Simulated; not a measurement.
# Formation energy and levels of the substitutional impurity C_O in SiO2 (P3_121)

Charge states of C_O in SiO2 (P3_121), set against the band edges. Model: a cell of 72 host atoms with 1 O taken out and 1 C put in.

Calculated with an electronic-structure code; place-levels on r2SCAN runs: charge-transition levels and formation energies with image-charge correction and potential alignment at the atomic sites; PAW set soft_1.

### 1. Set-up

The cell holds 72 atoms: 24 Si, 47 O and 1 C. Cell: a = 9.842 Å, b = 9.842 Å, c = 10.833 Å, α = 90.0°, β = 90.0°, γ = 120.0°. It derives from SiO2 (space group P3_121). Nearest the centre at fractional (0.293, 0.428, 0.559): C14 at 0.00 Å, Si10 at 1.61 Å, Si30 at 1.62 Å, O16 at 2.62 Å, O34 at 2.62 Å, O9 at 2.62 Å, O35 at 2.64 Å, O4 at 2.65 Å.

Coordinates:

```xyz
72
Lattice="9.8422 0.0000 0.0000 -4.9211 8.5236 0.0000 0.0000 0.0000 10.8331" Properties=species:S:1:pos:R:3 pbc="T T T"
Si    1.3066    2.2631    0.0000
Si   -1.1539    1.9987    3.6110
Si    2.3079    0.0000    1.8055
O     0.3072    1.7610    4.2497
O     0.7818    3.6474    0.6387
O    -1.0891    3.1152    2.4442
O     1.3715    1.1466    1.1668
O     3.2424    0.6144    2.9723
O     2.7678    2.5008    4.7778
Si    1.3066    2.2631    5.4165
Si   -1.1539    1.9987    9.0276
Si    2.3079    0.0000    7.2220
O     0.3072    1.7610    9.6663
C     0.7818    3.6474    6.0552
O    -1.0891    3.1152    7.8608
O     1.3715    1.1466    6.5833
O     3.2424    0.6144    8.3889
O     2.7678    2.5008   10.1944
Si   -1.1539    6.5249    0.0000
Si   -3.6145    6.2605    3.6110
Si   -0.1527    4.2618    1.8055
O    -2.1533    6.0228    4.2497
O    -1.6787    7.9092    0.6387
O    -3.5496    7.3770    2.4442
O    -1.0891    5.4084    1.1668
O     0.7818    4.8762    2.9723
O     0.3072    6.7626    4.7778
Si   -1.1539    6.5249    5.4165
Si   -3.6145    6.2605    9.0276
Si   -0.1527    4.2618    7.2220
O    -2.1533    6.0228    9.6663
O    -1.6787    7.9092    6.0552
O    -3.5496    7.3770    7.8608
O    -1.0891    5.4084    6.5833
O     0.7818    4.8762    8.3889
O     0.3072    6.7626   10.1944
Si    6.2277    2.2631    0.0000
Si    3.7672    1.9987    3.6110
Si    7.2290    0.0000    1.8055
O     5.2283    1.7610    4.2497
O     5.7029    3.6474    0.6387
O     3.8320    3.1152    2.4442
O     6.2926    1.1466    1.1668
O     8.1635    0.6144    2.9723
O     7.6889    2.5008    4.7778
Si    6.2277    2.2631    5.4165
Si    3.7672    1.9987    9.0276
Si    7.2290    0.0000    7.2220
O     5.2283    1.7610    9.6663
O     5.7029    3.6474    6.0552
O     3.8320    3.1152    7.8608
O     6.2926    1.1466    6.5833
O     8.1635    0.6144    8.3889
O     7.6889    2.5008   10.1944
Si    3.7672    6.5249    0.0000
Si    1.3066    6.2605    3.6110
Si    4.7684    4.2618    1.8055
O     2.7678    6.0228    4.2497
O     3.2424    7.9092    0.6387
O     1.3715    7.3770    2.4442
O     3.8320    5.4084    1.1668
O     5.7029    4.8762    2.9723
O     5.2283    6.7626    4.7778
Si    3.7672    6.5249    5.4165
Si    1.3066    6.2605    9.0276
Si    4.7684    4.2618    7.2220
O     2.7678    6.0228    9.6663
O     3.2424    7.9092    6.0552
O     1.3715    7.3770    7.8608
O     3.8320    5.4084    6.5833
O     5.7029    4.8762    8.3889
O     5.2283    6.7626   10.1944
```

Screening for the image-charge correction: ε∞ = (2.49, 2.49, 2.52), ε0 = (4.64, 4.64, 4.86), computed on the host (DFPT, PBEsol, on the r2SCAN cell), and a cell off the functional's own equilibrium shifts the ionic part.

The cell's shortest repeat is 9.8 Å.

### 2. The runs of each charge state

Levels follow from differences of total energies between charge states, each relaxed by itself.

Each atom starts 0.05 Å or so off its site in a random direction. Forces are taken at one point at (¼, ¼, ¼). The cell holds 2 electrons more than the neutral one, with a uniform background that keeps it neutral on the whole.

The sampling was tested on the host first: at the k-points planned (1x1x1 shifted 0.25 0.25 0.25) its energy lies 0.000 eV an atom from the dense-mesh value, under the bound of 0.02 eV set for this test; that bounds the host's error, not the defect's.

One of the inputs; charge, spin and start change from state to state.

File qm2.relax/input.yaml:

```yaml
crystal:
  lattice:
    - [4.92110207, 0.0, 0.0]
    - [-2.46055103, 4.2617994, 0.0]
    - [0.0, 0.0, 5.41653476]
  atoms:
    - { symbol: Si, position: [0.53102872, 0.53102872, 0.0] }
    - { symbol: Si, position: [0.0, 0.46897128, 0.66666667] }
    - { symbol: Si, position: [0.46897128, 0.0, 0.33333333] }
    - { symbol: O, position: [0.26903805, 0.413213, 0.78458424] }
    - { symbol: O, position: [0.586787, 0.85582505, 0.11791757] }
    - { symbol: O, position: [0.14417495, 0.73096195, 0.4512509] }
    - { symbol: O, position: [0.413213, 0.26903805, 0.21541576] }
    - { symbol: O, position: [0.73096195, 0.14417495, 0.5487491] }
    - { symbol: O, position: [0.85582505, 0.586787, 0.88208243] }
  supercell: [2, 2, 2]
  defects: [{ substitution: { at: 13, symbol: C } }]
total_charge: -2
basis:
  ecutwfc: 500
  xc_grid: 2
hamiltonian:
  xc: r2scan
  pseudopotentials: { kind: paw, paw: { folder: soft_1 } }
kpoints:
  mp_grid: { grid: [1, 1, 1], shift: [0.25, 0.25, 0.25] }
scf:
  occupations: { method: fixed }
  max_iter: 100
output:
  forces: true
  charged_corrections: { epsilon: [2.49, 2.49, 2.52], static_epsilon: [4.64, 4.64, 4.86] }
relax:
  f_tol: 0.02
  max_steps: 80
  random_displacement: { amplitude: 0.05, seed: 3746 }
checkpoint:
  write: "../qm2.relax.run"
  compress: false
  write_wavefunctions: true
  write_every: 100000
```

On the command line:

```sh
dft run input.yaml --threads 4 --pin off --max-ram 15073MiB --backend cpu --events-out ev --progress --plain --runs-dir out
```

Defect states can disperse in a cell of this size, so the energy is taken again at a 2×2×2 shifted mesh, on the relaxed structure.

The run of this state that the levels use, under r2SCAN:

File qm2.point/input.yaml:

```yaml
crystal:
  checkpoint: "../qm2.relax.run"
  host: checkpoint
total_charge: -2
basis:
  ecutwfc: 500
  xc_grid: 2
hamiltonian:
  xc: r2scan
  pseudopotentials: { kind: paw, paw: { folder: soft_1 } }
kpoints:
  mp_grid: { grid: [2, 2, 2], shift: [0.5, 0.5, 0.5] }
scf:
  occupations: { method: fermi_dirac, width: 0.01 }
  max_iter: 100
output:
  forces: true
  eigenvalues: true
  charged_corrections:
    epsilon: [2.49, 2.49, 2.52]
    static_epsilon: [4.64, 4.64, 4.86]
    defect_position: [0.293394, 0.427913, 0.558959]
  eigenstates: { localisation: true }
  populations: true
  band_densities: [{ bands: [v1, v1] }, { bands: [c1, c1] }]
  write_density: true
  write_potential: true
  volumetric_format: npy
checkpoint:
  read: "../qm2.relax.run"
  write: "../qm2.point.run"
  compress: false
  write_wavefunctions: false
  write_every: 100000
```

Relaxations under r2SCAN at one point at (¼, ¼, ¼); times on 4 threads of Arm Neoverse V1, shared host:

```
charge  moment (μB)  occupations    outcome  steps  largest displacement against the far atoms (Å)     time
    −2            0        fixed  converged     11                                            0.61  3.3 min
    −1            1        fixed  converged      7                                            0.37    5 min
     0            0        fixed  converged      8                                            0.32  2.7 min
     0            2        fixed  converged      7                                            0.22  4.7 min
    +1            1        fixed  converged      9                                            0.29  9.1 min
    +1            3        fixed  converged     10                                            0.26  7.6 min
```

Single points under r2SCAN at a 2×2×2 shifted mesh; times on 4 threads of Arm Neoverse V1, shared host:

```
charge  moment (μB)  occupations    outcome     time
    −2            0  fermi-dirac  converged  1.8 min
    −1            1  fermi-dirac  converged  3.7 min
     0            0  fermi-dirac  converged  1.8 min
     0            2  fermi-dirac  converged  3.8 min
    +1            1  fermi-dirac  converged  6.3 min
    +1            3  fermi-dirac  converged    4 min
```

Distances (Å) from C14 to the nearest atoms after relaxation with r2SCAN:

```
charge  moment (μB)       1.       2.      3.      4.       5.      6.
    −2            0  Si 1.70  Si 1.70  O 2.77  O 2.85  Si 2.86  O 2.87
    −1            1  Si 1.75  Si 1.75  O 2.76  O 2.81   O 2.81  O 2.83
     0            0  Si 1.82  Si 1.82  O 2.69  O 2.73   O 2.74  O 2.80
     0            2  Si 1.79  Si 1.80  O 2.73  O 2.78   O 2.78  O 2.79
    +1            1  Si 1.86  Si 1.86  O 2.66  O 2.66   O 2.71  O 2.74
    +1            3  Si 1.89  Si 1.91  O 2.70  O 2.71   O 2.74  O 2.81
```

(Part 1 of 2 ends here.)

[Logs are printed without paths, hosts, clocks, repeated set-up lines and the standing remarks that a program may print on its own settings, such as how far it seeks lower states.]

[Hosts, paths, dates, database ids (printed as entryN), source tags and the programs' standing remarks are cut or masked in the printed files.]

[Where a table of states has a column of steps, it counts the stored structures, which are thinned; the runs took as many ionic steps or more.]

[A defect's name tells the site on which it was built; relaxed atoms can leave that site.]

[For some hosts the program warned that the k-mesh of the response run may be too coarse for force constants and the static dielectric constant; such warnings are not shown here.]
